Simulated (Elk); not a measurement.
## AgCl (Chlorargyrite): convergence and level of theory in optics

How far do the settings move the optical read-outs of AgCl (Chlorargyrite)? The cell comes from an older database entry, whose edges can differ from later determinations, mostly by under a per cent.

Program: Elk 11.2.3 (patched build). Level of theory: DFT, PBE, all-electron APW+lo, Dirac cores, scalar-relativistic bands, independent-particle optical response without local fields. Results are calculated unless marked as measured.

This is a report of a sequence of runs, with most program output left out.

The database entry behind the starting cell differs from later determinations by our own check (an axis about 1.4 % short against later determinations), so it need not match the best structure at ambient conditions.

### 1. The structure

Symmetry: Fm-3m, No. 225, cubic system. Conventional cell: a = 5.470 Å, b = 5.470 Å, c = 5.470 Å, α = 90.00°, β = 90.00°, γ = 90.00°. Ag has 6 Cl at 2.73 Å nearest. Nearest to Cl lie 6 Ag at 2.73 Å. Farther neighbours and most contacts between anions are not listed.

### 2. Ground state

First the ground state: is it a metal or has it a gap?

This step: DFT, PBE, all-electron APW+lo, Dirac cores, scalar-relativistic bands, ground state (Elk 11.2.3 (patched build)).

File elk.in:

```
tasks
  0
  120

xctype
  20

nempty
  8

lorbcnd
  .true.

rgkmax
  7.0

swidth
  0.0018375

maxscl
  100

epsengy
  1e-05

sppath
  './'

avec
  0.000000000000 5.168400950851 5.168400950851
  5.168400950851 0.000000000000 5.168400950851
  5.168400950851 5.168400950851 0.000000000000

atoms
  2
  'Ag.in'
  1
  0.000000000000 0.000000000000 0.000000000000   0.000 0.000 0.000
  'Cl.in'
  1
  0.500000000000 0.500000000000 0.500000000000   0.000 0.000 0.000

ngridk
  8 8 8

vkloff
  0.2500 0.5000 0.6250
```

The run is started by

```console
$ OMP_NUM_THREADS=2 elk
```

Run time: 84 s. Hardware: 2 threads of Intel Xeon Platinum 8375C at 2.90GHz (Ice Lake), shared host; peak memory 0.16 GiB.

This step gave:

```
total energy           : -5779 Ha
Fermi energy           : 3.866 eV
DOS at the Fermi level : 6.31e-6 states/eV/cell
gap on the k-mesh      : 1.168 eV
direct gap on the mesh : 3.124 eV
```

There is a gap, 1.17 eV on this mesh (points off the mesh can give less), so no carriers' term is needed.

### 3. Independent particles

The spectrum is a sum over vertical transitions between filled and empty bands at the fixed density, so many empty bands are needed.

This step: DFT, PBE, all-electron APW+lo, Dirac cores, scalar-relativistic bands, independent-particle optical response without local fields (Elk 11.2.3 (patched build)).

elk.in, as its differences from that of step 2:

```diff
@@ -1,4 +1,6 @@
 tasks
-  0
-  120
+  121
+
+optcomp
+  1 1
 
@@ -17,9 +19,7 @@
 swidth
-  0.0018375
+  0.0055124
 
-maxscl
-  100
-
-epsengy
-  1e-05
+wplot
+  400 100 0
+  0.0 0.91873
```

The run is started by

```console
$ OMP_NUM_THREADS=2 elk
```

Wall time 1.2 s (2 threads); peak memory 0.04 GiB.

Numbers from this step:

- electronic dielectric constant ε∞, mean over x, y and z (by symmetry where fewer were run): 5.180

The Im ε, E ∥ x has structure finer than the step of the table below, so its rows give means over 0.5 eV, whole bins alone (the curve runs from 0 to 24.9 eV). Peaks (eV: height): 4.69: 7.34, 8.75: 5.23, 10.19: 4.59.

Sum at mesh points, not converged in k; values under the direct gap are tails of Lorentzian lines. Table of Im ε, E ∥ x by photon energy; means over each step:

photon energy (eV), Im ε, E ∥ x and a bar:
```
      0.5       0.02 
      1.0       0.04 
      1.5       0.07 
      2.0       0.12 
      2.5       0.24 #
      3.0       0.87 ####
      3.5       2.48 ###########
      4.0       3.77 #################
      4.5       6.14 ############################
      5.0       6.53 ##############################
      5.5       4.87 ######################
      6.0       4.05 ###################
      6.5       3.98 ##################
      7.0       3.19 ###############
      7.5       3.28 ###############
      8.0       4.50 #####################
      8.5       5.07 #######################
      9.0       4.65 #####################
      9.5       3.53 ################
     10.0       4.13 ###################
     10.5       3.71 #################
     11.0       2.71 ############
     11.5       2.53 ############
     12.0       2.79 #############
     12.5       2.48 ###########
     13.0       1.85 ########
     13.5       1.49 #######
     14.0       1.27 ######
     14.5       1.06 #####
     15.0       0.98 ####
     15.5       1.16 #####
     16.0       1.11 #####
     16.5       1.04 #####
     17.0       0.97 ####
     17.5       0.76 ###
     18.0       0.86 ####
     18.5       0.93 ####
     19.0       0.90 ####
     19.5       0.85 ####
     20.0       0.85 ####
     20.5       0.81 ####
     21.0       0.64 ###
     21.5       0.60 ###
     22.0       0.51 ##
     22.5       0.49 ##
     23.0       0.47 ##
     23.5       0.47 ##
     24.0       0.39 ##
     24.5       0.39 ##
```

### 4. RPA with local fields

The induced potential is part of this response.

This step: DFT, PBE, all-electron APW+lo, Dirac cores, scalar-relativistic bands, RPA, optical limit (Elk 11.2.3 (patched build)).

elk.in, as its differences from that of step 3:

```diff
@@ -1,3 +1,9 @@
 tasks
-  121
+  320
+
+fxctype
+  1
+
+gmaxrf
+  2
```

The run is started by

```console
$ OMP_NUM_THREADS=2 elk
```

Elapsed: 65 s, on 2 threads; peak memory 0.07 GiB.

This step gave:

```
electronic dielectric constant ε∞, mean over x, y and z (by symmetry where fewer were run) : 4.887
```

The runs together. The Im ε by photon energy; read off at these points:

| photon energy (eV) | base run | RPA with local fields |
| --- | --- | --- |
| 0.0 | 0 | - |
| 1.0 | 0.0417 | 0.0407 |
| 2.0 | 0.121 | 0.119 |
| 3.0 | 0.749 | 0.762 |
| 4.0 | 3.86 | 3.99 |
| 4.7 | 7.34 | 7.14 |
| 5.0 | 6.42 | 6.18 |
| 6.0 | 4.01 | 3.74 |
| 7.0 | 3.07 | 2.71 |
| 8.0 | 4.57 | 3.72 |
| 8.7 | 5.21 | 4.26 |
| 9.0 | 4.77 | 4.00 |
| 10.0 | 4.11 | 3.12 |
| 10.2 | 4.58 | 3.48 |
| 11.0 | 2.71 | 2.25 |
| 12.0 | 2.81 | 1.96 |
| 13.0 | 1.86 | 1.83 |
| 14.0 | 1.27 | 1.43 |
| 15.0 | 0.969 | 0.914 |
| 16.0 | 1.11 | 1.03 |
| 17.0 | 0.976 | 0.851 |
| 18.0 | 0.867 | 0.618 |
| 19.0 | 0.939 | 0.723 |
| 20.0 | 0.851 | 0.658 |
| 21.0 | 0.631 | 0.837 |
| 22.0 | 0.504 | 0.838 |
| 23.0 | 0.457 | 0.509 |
| 24.0 | 0.379 | 0.523 |

ε∞ goes from 5.18 to 4.89, at 1.8 times the base run's time with the bands' step included (this step alone took 65 s, against 1.2 s).

### 5. ALDA kernel

ALDA on top of RPA lets exchange and correlation respond too.

This step: DFT, PBE, all-electron APW+lo, Dirac cores, scalar-relativistic bands, linear-response TDDFT with the ALDA kernel, optical limit (Elk 11.2.3 (patched build)).

elk.in, as its differences from that of step 4:

```diff
@@ -4,3 +4,3 @@
 fxctype
-  1
+  3
```

The run is started by

```console
$ OMP_NUM_THREADS=2 elk
```

Run time: 66 s. Hardware: 2 threads; peak memory 0.07 GiB.

Numbers from this step:

- electronic dielectric constant ε∞, mean over x, y and z (by symmetry where fewer were run): 4.966

The Im ε has structure finer than the step of the table below, so its rows give means over 1 eV, whole bins alone (the curve runs from 0.0625 to 24.9 eV). Peaks (eV: height): RPA with local fields 4.7: 7.15, 8.7: 4.29; ALDA kernel 4.7: 7.17, 8.7: 4.48, 10.2: 3.90.

The runs together. Table of Im ε by photon energy; means over each step:

| photon energy (eV) | RPA with local fields | ALDA kernel |
| --- | --- | --- |
| 1 | 0.0420 | 0.0425 |
| 2 | 0.128 | 0.130 |
| 3 | 1.08 | 1.10 |
| 4 | 3.98 | 4.01 |
| 5 | 6.19 | 6.22 |
| 6 | 3.82 | 3.87 |
| 7 | 2.98 | 3.05 |
| 8 | 3.56 | 3.70 |
| 9 | 3.70 | 3.87 |
| 10 | 3.08 | 3.37 |
| 11 | 2.31 | 2.44 |
| 12 | 2.01 | 2.13 |
| 13 | 1.87 | 1.85 |
| 14 | 1.42 | 1.42 |
| 15 | 0.965 | 0.982 |
| 16 | 1.01 | 1.04 |
| 17 | 0.829 | 0.866 |
| 18 | 0.633 | 0.679 |
| 19 | 0.703 | 0.754 |
| 20 | 0.668 | 0.754 |
| 21 | 0.786 | 0.835 |
| 22 | 0.795 | 0.764 |
| 23 | 0.563 | 0.566 |
| 24 | 0.532 | 0.540 |

Against “RPA with local fields”: ε∞ goes from 4.89 to 4.97, at about the same cost with the bands' step included (this step alone took 66 s, against 65 s).

### 6. Bootstrap kernel with scissors of 1.5 eV

A long-range kernel whose strength is iterated with ε.

This step: DFT, PBE, all-electron APW+lo, Dirac cores, scalar-relativistic bands, linear-response TDDFT with the bootstrap kernel, optical limit (Elk 11.2.3 (patched build)).

elk.in, as its differences from that of step 5:

```diff
@@ -4,3 +4,3 @@
 fxctype
-  3
+  210
 
@@ -31,2 +31,5 @@
 
+scissor
+  0.055124
+
 sppath
```

The run is started by

```console
$ OMP_NUM_THREADS=2 elk
```

It took 65 s on 2 threads; peak memory 0.07 GiB.

Numbers from this step:

```
electronic dielectric constant ε∞, mean over x, y and z (by symmetry where fewer were run) : 4.843
```

The Im ε has structure finer than the step of the table below, so its rows give means over 1 eV, whole bins alone (the curve runs from 0.0625 to 24.9 eV). Peaks (eV: height): RPA with local fields 4.7: 7.15, 8.7: 4.29; bootstrap kernel with scissors of 1.5 eV 6.0: 9.93, 9.7: 4.14.

The runs together. Im ε against photon energy; means over each step:

| photon energy (eV) | RPA with local fields | bootstrap kernel with scissors of 1.5 eV |
| --- | --- | --- |
| 1 | 0.0420 | 0.0263 |
| 2 | 0.128 | 0.0640 |
| 3 | 1.08 | 0.146 |
| 4 | 3.98 | 0.594 |
| 5 | 6.19 | 5.58 |
| 6 | 3.82 | 8.45 |
| 7 | 2.98 | 4.69 |
| 8 | 3.56 | 3.50 |
| 9 | 3.70 | 3.27 |
| 10 | 3.08 | 4.04 |
| 11 | 2.31 | 2.80 |
| 12 | 2.01 | 2.67 |
| 13 | 1.87 | 1.76 |
| 14 | 1.42 | 1.88 |
| 15 | 0.965 | 1.47 |
| 16 | 1.01 | 1.04 |
| 17 | 0.829 | 0.947 |
| 18 | 0.633 | 0.855 |
| 19 | 0.703 | 0.647 |
| 20 | 0.668 | 0.683 |
| 21 | 0.786 | 0.669 |
| 22 | 0.795 | 0.748 |
| 23 | 0.563 | 0.815 |
| 24 | 0.532 | 0.629 |

Against “RPA with local fields”: ε∞ goes from 4.89 to 4.84, at about the same cost with the bands' step included (this step alone took 65 s, against 65 s). Kernel and scissors change together here, so their effects are mixed.

### 7. Broadening, 0.5 eV

Only the lines' width or shape changes, not the transitions.

This step: DFT, PBE, all-electron APW+lo, Dirac cores, scalar-relativistic bands, independent-particle optical response without local fields (Elk 11.2.3 (patched build)).

elk.in, as its differences from that of step 6:

```diff
@@ -1,9 +1,3 @@
 tasks
-  320
-
-fxctype
-  210
-
-gmaxrf
-  2
+  121
 
@@ -25,3 +19,3 @@
 swidth
-  0.0055124
+  0.0183747
 
@@ -30,5 +24,2 @@
   0.0 0.91873
-
-scissor
-  0.055124
```

The run is started by

```console
$ OMP_NUM_THREADS=2 elk
```

Elapsed: 1.2 s, on 2 threads; peak memory 0.04 GiB.

This step gave:

| Item | Value |
| --- | --- |
| electronic dielectric constant ε∞, mean over x, y and z (by symmetry where fewer were run) | 5.152 |

The Im ε has structure finer than the step of the table below, so its rows give means over 0.5 eV, whole bins alone (the curve runs from 0 to 24.9 eV). Peaks (eV: height): base run 4.69: 7.34, 8.75: 5.23, 10.19: 4.59; broadening, 0.5 eV 4.87: 5.26, 8.56: 4.39.

The runs together. Im ε against photon energy; means over each step:

| photon energy (eV) | base run | broadening, 0.5 eV |
| --- | --- | --- |
| 0.5 | 0.0195 | 0.0635 |
| 1.0 | 0.0421 | 0.136 |
| 1.5 | 0.0727 | 0.234 |
| 2.0 | 0.123 | 0.385 |
| 2.5 | 0.237 | 0.676 |
| 3.0 | 0.870 | 1.34 |
| 3.5 | 2.48 | 2.41 |
| 4.0 | 3.77 | 3.56 |
| 4.5 | 6.14 | 4.79 |
| 5.0 | 6.53 | 5.17 |
| 5.5 | 4.87 | 4.55 |
| 6.0 | 4.05 | 4.01 |
| 6.5 | 3.98 | 3.75 |
| 7.0 | 3.19 | 3.46 |
| 7.5 | 3.28 | 3.55 |
| 8.0 | 4.50 | 4.05 |
| 8.5 | 5.07 | 4.36 |
| 9.0 | 4.65 | 4.14 |
| 9.5 | 3.53 | 3.71 |
| 10.0 | 4.13 | 3.67 |
| 10.5 | 3.71 | 3.38 |
| 11.0 | 2.71 | 2.86 |
| 11.5 | 2.53 | 2.61 |
| 12.0 | 2.79 | 2.55 |
| 12.5 | 2.48 | 2.30 |
| 13.0 | 1.85 | 1.91 |
| 13.5 | 1.49 | 1.60 |
| 14.0 | 1.27 | 1.36 |
| 14.5 | 1.06 | 1.20 |
| 15.0 | 0.983 | 1.12 |
| 15.5 | 1.16 | 1.14 |
| 16.0 | 1.11 | 1.11 |
| 16.5 | 1.04 | 1.05 |
| 17.0 | 0.975 | 0.970 |
| 17.5 | 0.757 | 0.879 |
| 18.0 | 0.856 | 0.879 |
| 18.5 | 0.926 | 0.899 |
| 19.0 | 0.904 | 0.882 |
| 19.5 | 0.851 | 0.851 |
| 20.0 | 0.851 | 0.823 |
| 20.5 | 0.811 | 0.769 |
| 21.0 | 0.645 | 0.680 |
| 21.5 | 0.601 | 0.612 |
| 22.0 | 0.513 | 0.556 |
| 22.5 | 0.493 | 0.516 |
| 23.0 | 0.466 | 0.492 |
| 23.5 | 0.475 | 0.471 |
| 24.0 | 0.386 | 0.433 |
| 24.5 | 0.393 | 0.427 |

ε∞ goes from 5.18 to 5.15, at about the same cost with the bands' step included (this step alone took 1.2 s, against 1.2 s).

### 8. Ground state for the next step

The same ground state, with the settings of the next step.

This step: DFT, PBE, all-electron APW+lo, Dirac cores, scalar-relativistic bands, ground state (Elk 11.2.3 (patched build)).

elk.in, as its differences from that of step 7:

```diff
@@ -1,6 +1,4 @@
 tasks
-  121
-
-optcomp
-  1 1
+  1
+  120
 
@@ -19,7 +17,9 @@
 swidth
-  0.0183747
+  0.0018375
 
-wplot
-  400 100 0
-  0.0 0.91873
+maxscl
+  100
+
+epsengy
+  1e-05
 
@@ -43,3 +43,3 @@
 ngridk
-  8 8 8
+  5 5 5
```

The run is started by

```console
$ OMP_NUM_THREADS=2 elk
```

The job ended after 15 s (2 threads; peak memory 0.08 GiB).

Read-outs, printed or worked out from the files:

* Fermi energy: 4.012 eV
* DOS at the Fermi level: 2.51e-7 states/eV/cell
* gap on the k-mesh: 1.566 eV
* direct gap on the mesh: 3.187 eV

### 9. Coarser mesh, 5×5×5

The spectrum is a sum over the zone, so the mesh is the first thing to converge.

This step: DFT, PBE, all-electron APW+lo, Dirac cores, scalar-relativistic bands, independent-particle optical response without local fields (Elk 11.2.3 (patched build)).

elk.in, as its differences from that of step 8:

```diff
@@ -1,4 +1,6 @@
 tasks
-  1
-  120
+  121
+
+optcomp
+  1 1
 
@@ -17,9 +19,7 @@
 swidth
-  0.0018375
+  0.0055124
 
-maxscl
-  100
-
-epsengy
-  1e-05
+wplot
+  400 100 0
+  0.0 0.91873
```

The run is started by

```console
$ OMP_NUM_THREADS=2 elk
```

Run time: 0.67 s. Hardware: 2 threads; peak memory 0.03 GiB.

This step gave:

```
electronic dielectric constant ε∞, mean over x, y and z (by symmetry where fewer were run) : 5.094
```

The sum runs over mesh points 0.40 Å⁻¹ apart with no interpolation, so peaks are partly noise of the mesh, and static values can be far off.

The Im ε has structure finer than the step of the table below, so its rows give means over 1 eV, whole bins alone (the curve runs from 0 to 24.9 eV). Peaks (eV: height): base run 4.7: 7.34, 8.7: 5.23, 10.2: 4.59; coarser mesh, 5×5×5 5.1: 7.56, 6.2: 5.07, 8.7: 5.55, 10.2: 4.75.

The runs together. Im ε against photon energy; means over each step:

| photon energy (eV) | base run | coarser mesh, 5×5×5 |
| --- | --- | --- |
| 1 | 0.0430 | 0.0401 |
| 2 | 0.130 | 0.117 |
| 3 | 1.06 | 0.820 |
| 4 | 3.90 | 3.52 |
| 5 | 6.39 | 6.59 |
| 6 | 4.10 | 4.28 |
| 7 | 3.35 | 3.28 |
| 8 | 4.35 | 4.13 |
| 9 | 4.50 | 4.79 |
| 10 | 3.97 | 3.80 |
| 11 | 2.81 | 2.77 |
| 12 | 2.73 | 2.76 |
| 13 | 1.88 | 1.85 |
| 14 | 1.26 | 1.27 |
| 15 | 1.01 | 1.08 |
| 16 | 1.11 | 1.06 |
| 17 | 0.950 | 0.992 |
| 18 | 0.843 | 0.769 |
| 19 | 0.890 | 0.874 |
| 20 | 0.850 | 0.955 |
| 21 | 0.670 | 0.609 |
| 22 | 0.535 | 0.531 |
| 23 | 0.477 | 0.487 |
| 24 | 0.399 | 0.418 |

ε∞ goes from 5.18 to 5.09, in 18 % of the base run's time with the bands' step included (this step alone took 0.67 s, against 1.2 s). Some of the saving comes from restarting its ground state from the converged density.

### 10. The ladder

Times include the step that made the bands; memory is that of the last step alone.

Times are for 2 threads of Intel Xeon Platinum 8375C at 2.90GHz (Ice Lake), shared host. Results by setting:

| no. | run | electronic dielectric constant ε∞, mean over x, y and z (by symmetry where fewer were run) | time | memory (GiB) |
| --- | --- | --- | --- | --- |
| 1 | independent particles | 5.180 | 85 s | 0.04 |
| 2 | RPA with local fields | 4.887 | 2.5 min | 0.07 |
| 3 | ALDA kernel | 4.966 | 2.5 min | 0.07 |
| 4 | bootstrap kernel with scissors of 1.5 eV | 4.843 | 2.5 min | 0.07 |
| 5 | broadening, 0.5 eV | 5.152 | 85 s | 0.04 |
| 6 | coarser mesh, 5×5×5 | 5.094 | 16 s | 0.03 |

### 11. What came out

```yaml
electronic_dielectric_constant_eps_infinity_mean_over_x_y_and_z_by_symmetry_where_fewer_were_run_independent_particles: 5.18
```

What this shows: ε∞ moves most in “bootstrap kernel with scissors of 1.5 eV, local fields included” (-7 %), “RPA with local fields” (-6 %) and “ALDA kernel, local fields included” (-4 %). It changes by under 1 % in “broadening, 0.5 eV”. On the mesh the gap is 1.17 eV and the least direct gap 3.12 eV, so on this mesh the band edges lie at different points. Across the runs of step 10 the electronic dielectric constant ε∞, mean over x, y and z (by symmetry where fewer were run) runs from 4.84 (bootstrap kernel with scissors of 1.5 eV) to 5.18 (independent particles), while the wall time spans a factor of 9.5. In the base spectrum excitons and phonon-assisted transitions are missing, and so are local fields; PBE gaps are as a rule too small, which pulls the onset down and ε∞ up. Long-range and bootstrap kernels model the attraction of electron and hole only roughly. In the base run the sum runs over mesh points 0.25 Å⁻¹ apart with no interpolation, so peaks are partly noise of the mesh and static values carry its error. The mesh is shifted off Γ, so gaps read from it can miss the band edges.

[Machine, clock and banner lines and Python warnings are left out of the logs.]

[Logs are printed without paths, hosts, clocks, repeated set-up lines and the standing remarks that a program may print on its own settings, such as how far it seeks lower states.]

[Hosts, paths, dates, database ids (printed as entryN), source tags and the programs' standing remarks are cut or masked in the printed files.]
